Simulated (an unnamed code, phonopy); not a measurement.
## RbBr: highest at Gamma without the LO-TO term against volume, fitted and tested on a withheld row

System: RbBr, 1 Rb and 1 Br in the cell, space group Pm-3m. From the study “RbBr (Pm-3m): phonons against volume”.

Method: DFT LDA, scalar-relativistic, plane waves, PAW (unnamed code). Settings shared by all rows: cutoff 420 eV.

Results; the value marked ? is withheld:

```
volume (Å³/atom)  highest at Gamma without the LO-TO term (cm⁻¹)
           30.29                                           96.29
          30.758                                           92.40
          31.227                                           88.60
          31.695                                               ?
          32.163                                           81.22
          32.788                                           76.45
```

Choose a law, fit it, and give the withheld highest at Gamma without the LO-TO term (volume = 31.695 Å³/atom).

**Law.** A mode with a constant Grüneisen parameter γ obeys ln ω = const − γ ln V, a straight line in u = ln(V/31.695). In symbols, ln ω = c0 + c1 u, with highest at Gamma without the LO-TO term in cm⁻¹.

**Fit.** Least squares on 5 rows: the means are -0.0083328 for u and 4.46228 for ln ω; the sums about the means are Sxx = 0.0041948 and Sxy = -0.012221. So c1 = Sxy/Sxx = -2.9134 and c0 = 4.46228 − c1 × (-0.0083328) = 4.438.

```
volume (Å³/atom)          u    ln ω  computed     fit  computed − fit
           30.29  -0.045341  4.5674     96.29  96.553          -0.263
          30.758  -0.030009  4.5261     92.40  92.335           0.065
          31.227  -0.014876  4.4841     88.60  88.353           0.247
          32.163   0.014658  4.3972     81.22  81.069           0.151
          32.788   0.033904  4.3366     76.45  76.648          -0.198
```

The slope gives γ = −c1 = 2.91: the frequency falls as the cell expands.

**Prediction.** At volume = 31.695 Å³/atom, u = 0, the fit gives ln ω = 4.4380, so the law predicts 84.606 cm⁻¹. The computed value is 84.88 cm⁻¹, 0.274 above the prediction (0.3 % of it). The row lies between fitted rows, so this is an interpolation.

Measured cost of this study's runs, whether or not they are used above (unnamed code, LDA, RbBr, 2 atoms, cutoff 420 eV), all on 2 threads of Arm Neoverse V2, shared host:

| run | k-mesh | q-mesh | runs | wall time |
| --- | --- | --- | --- | --- |
| SCF | 4×4×4 | – | 1 | 0.88 s |
| cell relaxation | 6×6×6 | – | 2 | 1.3 to 3.4 s each |
| cell relaxation | 8×8×8 | – | 1 | 2 s |
| DFPT phonons | 8×8×8 | 4×4×4 | 6 | 3 to 3.1 min each |
| SCF | 8×8×8 | – | 5 | 0.85 to 1.1 s each |

[Logs are printed without paths, hosts, clocks, repeated set-up lines and the standing remarks that a program may print on its own settings, such as how far it seeks lower states.]

[Hosts, paths, dates, database ids (printed as entryN), source tags and the programs' standing remarks are cut or masked in the printed files.]

[A step with changed settings may run another functional than the one named; its input shows which.]
